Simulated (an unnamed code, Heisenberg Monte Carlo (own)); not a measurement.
# From J_ij to an ordering temperature, by hand: Fe

The couplings of Fe come from one DFT run. What ordering temperature do they give in mean field, and can the program's values be reproduced by hand?

Method: PBEsol; plane-wave spin-polarised DFT, collinear, default PAW files, exchange couplings from one run's states, in the unnamed code.

The database entry behind the starting cell differs from later determinations by our own check (an axis about 0.7 % long against later determinations), so it need not match the best structure at ambient conditions.

In doubt: couplings from runs with rigid moments are approximate, which bears on exchange couplings and what follows from them.

### Step 1. Set-up

Symmetry: Im-3m, No. 229, cubic system. Conventional cell: a = 2.886 Å, b = 2.886 Å, c = 2.886 Å, α = 90.00°, β = 90.00°, γ = 90.00°. Nearest to Fe lie 8 Fe at 2.50 Å.

### Step 2. The couplings

input.yaml

```yaml
crystal:
  lattice:
    - [-1.443, 1.443, 1.443]
    - [1.443, -1.443, 1.443]
    - [1.443, 1.443, -1.443]
  atoms:
    - { symbol: Fe, position: [0.0, 0.0, 0.0], spin: 2.3 }
magnetization:
  spin_polarized: true
kpoints:
  mp_grid: { grid: [22, 22, 22] }
  band_path:
    path:
      - [0.0, 0.0, 0.0]
      - [0.5, -0.5, 0.5]
      - [0.0, 0.0, 0.5]
      - [0.0, 0.0, 0.0]
      - [0.25, 0.25, 0.25]
      - [0.5, -0.5, 0.5]
      - [0.25, 0.25, 0.25]
    npoints: 11
hamiltonian:
  xc: pbesol
scf:
  occupations: { method: fermi_dirac, width: 0.15 }
  lower_state_search: "off"
output:
  write_bands: true
  eigenstates:
    nscf_kmesh: { grid: [22, 22, 22] }
    top_band: c16
    exchange_couplings: { magnetic: [{ species: Fe }], moments: rigid }
checkpoint:
  read: ground.run
```

Command:

```
$ dft run input.yaml --threads 4 --pin off --max-ram 8192MiB --backend cpu --events-out ev --progress --plain --runs-dir out
```

Numbers of over 12 decimals in the logs are rounded to 6 here.

What it wrote:

```text
[...]
k-point 0 ↑: bands = [... 4 lower, 8.8466, 14.9034, 14.9034, 14.9034, 16.0774, 16.0774, 40.9037, 40.9037, ... 2 higher]
  k-point 1 ↑: bands = [... 4 lower, 8.9292, 14.8815, 14.9021, 14.9464, 16.0550, 16.0791, 40.3682, 40.7990, ... 2 higher]
  k-point 2 ↑: bands = [... 4 lower, 9.1738, 14.8180, 14.8937, 15.0733, 15.9976, 16.0844, 39.0235, 40.4220, ... 2 higher]
  k-point 327 ↓: bands = [... 4 lower, 14.3988, 14.3988, 19.4825, 19.4825, 19.4825, 26.8261, 26.8261, 26.8261, ... 2 higher]
[key lines of the parts left out:]
SCF converged after 2 iterations
Magnetization: 2.2762 μB (9.1381 up, 6.8619 down)
Free energy (F): -4448.810532 eV
Fermi energy:    17.157675 eV
```

Elapsed: 9.6 s, on 4 threads of Intel Xeon 6975P-C (Granite Rapids), shared host; peak memory 0.56 GiB.

This run about the ferromagnetic state, at rigid moments, gave the couplings below. The convention is E = −Σ J_ij e_i·e_j over ordered pairs of unit vectors, so every pair counts twice and J > 0 favours parallel moments. The Fe atoms that carry the moments see the same couplings, so one of them stands for all; s is +1 for neighbours whose moment is parallel in this state and −1 for opposed ones.

```tsv
distance (Å)	neighbours z	s	J (meV)
2.50	8	+1	14
2.89	6	+1	8.98
4.08	12	+1	0.192
4.79	24	+1	-1.25
5.00	8	+1	-0.0499
5.77	6	+1	-0.0454
6.29	24	+1	-0.0776
6.45	24	+1	0.108
7.07	24	+1	-0.0915
7.50	8	+1	0.861
7.50	24	+1	0.131
```

Shells beyond 7.50 Å are left out: from this cut on the running sum stays, over the next shells, within 2.5 % of the sum out to 10.3 Å, so closeness to the program's value is partly built in; the exercise shows the formula.

### Step 3. Mean-field temperature

Replace the neighbours of one spin by their thermal mean, ⟨e_j⟩ = s_j m ẑ. Since each pair enters the energy twice, the spin feels E = −h e_z with h = 2 J₀ m and J₀ = Σ z s J. A classical unit vector in this field has m = L(h/k_BT), and the Langevin function starts as L(x) ≈ x/3. A solution with m ≠ 0 first appears where 2 J₀/(3 k_BT) = 1.

| distance (Å) | z × s × J | term (meV) | running J₀ (meV) | 2 J₀/3k_B (K) |
| --- | --- | --- | --- | --- |
| 2.50 | 8 × (+1) × (14) | 112 | 112 | 867 |
| 2.89 | 6 × (+1) × (8.98) | 53.9 | 166 | 1283 |
| 4.08 | 12 × (+1) × (0.192) | 2.30 | 168 | 1301 |
| 4.79 | 24 × (+1) × (-1.25) | -30 | 138 | 1069 |
| 5.00 | 8 × (+1) × (-0.0499) | -0.399 | 138 | 1066 |
| 5.77 | 6 × (+1) × (-0.0454) | -0.272 | 138 | 1064 |
| 6.29 | 24 × (+1) × (-0.0776) | -1.86 | 136 | 1049 |
| 6.45 | 24 × (+1) × (0.108) | 2.59 | 138 | 1070 |
| 7.07 | 24 × (+1) × (-0.0915) | -2.20 | 136 | 1053 |
| 7.50 | 8 × (+1) × (0.861) | 6.89 | 143 | 1106 |
| 7.50 | 24 × (+1) × (0.131) | 3.14 | 146 | 1130 |

With k_B = 0.08617 meV/K: T = 2 × 146.1 / (3 × 0.08617) = 1130 K. The program, summing all shells, gives 1110 K.

### Step 4. A magnon energy

A small precession e_i ∝ exp(iq·R_i) about the ferromagnet obeys ħω(q) = (2g/μ)[J(0) − J(q)], without damping, with g = 2, μ = 2.289 the moment in Bohr magnetons that a rotation carries, and J(q) = Σ J cos(q·R). At the point P, q = (0.250, 0.250, 0.250) in fractions of the reciprocal vectors:

| distance (Å) | z | Σ cos(q·R) | (z − Σ cos) × J (meV) |
| --- | --- | --- | --- |
| 2.50 | 8 | 0.00 | 112 |
| 2.89 | 6 | -6.00 | 108 |
| 4.08 | 12 | 12.00 | 0 |
| 4.79 | 24 | 0.00 | -30 |
| 5.00 | 8 | -8.00 | -0.798 |
| 5.77 | 6 | 6.00 | 0 |
| 6.29 | 24 | 0.00 | -1.86 |
| 6.45 | 24 | -24.00 | 5.18 |
| 7.07 | 24 | 24.00 | 0 |
| 7.50 | 8 | 0.00 | 6.89 |
| 7.50 | 24 | 0.00 | 3.14 |

The sum is 202 meV, so ħω = 4 × 202.3 / 2.289 = 353 meV. The program's branch has 353 meV there.

### Step 5. Long waves

For small q, 1 − cos(q·R) ≈ (q·R)²/2, and the mean over directions gives q²R²/6. So ħω = D q² with D = (4/μ) Σ z J R²/6 = 282 meV Å² from the listed shells; the program's fit gives 215 meV Å². The weight R² lets far shells count more here than in J₀, so the short table is less accurate for D.

### Step 6. What came out

| Item | Value |
| --- | --- |
| J₀ from the table | 146 meV |
| mean-field temperature by hand | 1130 K |
| mean-field temperature of the program | 1110 K |
| magnon at P, by hand and by the program | 353 and 353 meV |
| spin-wave stiffness, by hand and by the program | 282 and 215 meV Å² |

In words: The table gives J₀ = 146 meV and a mean-field temperature of 1130 K, 1.8 % from the program's value. Summed by distance, the neighbours at 2.50 Å support the order most, with 112 meV. The negative terms, 5 of 11, work against the order and lower J₀ by 34.7 meV together. Fluctuations lower the estimate: 760 K by Tyablikov, 793 K by Monte Carlo (own code), smoothed heat-capacity peak and 872 K by its susceptibility peak, against 1110 K in mean field.

What this leaves open: In sibling runs with other settings (the functional; 0 of 2 at rigid moments) the mean-field temperature, where this order stays the lowest by its couplings, runs from 949 to 1948 K. This exercise is set only for crystals whose listed pairs give the program's mean-field value within 4 %, so that agreement is no test of the method. Temperatures are for classical spins of fixed length. Couplings at rigid moments can miss size and sign. The cell is a database entry; whether it is the phase that this substance takes at low temperature was not checked, so the results belong to this structure alone. Left out of this account: 4 Monte Carlo runs that failed a check (kept pairs that miss the full mean field or do not join the spins in all directions, a cold end out of equilibrium, or a doubtful anisotropy). The program's own search for lower states was off in the run that this rests on.

[Logs and program files are shortened in this print: banners, set-up blocks, solver, clock and traceback lines can be left out without a mark of their own.]

[Logs are printed without paths, hosts, clocks, repeated set-up lines and the standing remarks that a program may print on its own settings, such as how far it seeks lower states.]

[Hosts, paths, dates, database ids (printed as entryN), source tags and the programs' standing remarks are cut or masked in the printed files.]

[Where a cell is said to come from a database of computed structures, the database is the Materials Project.]
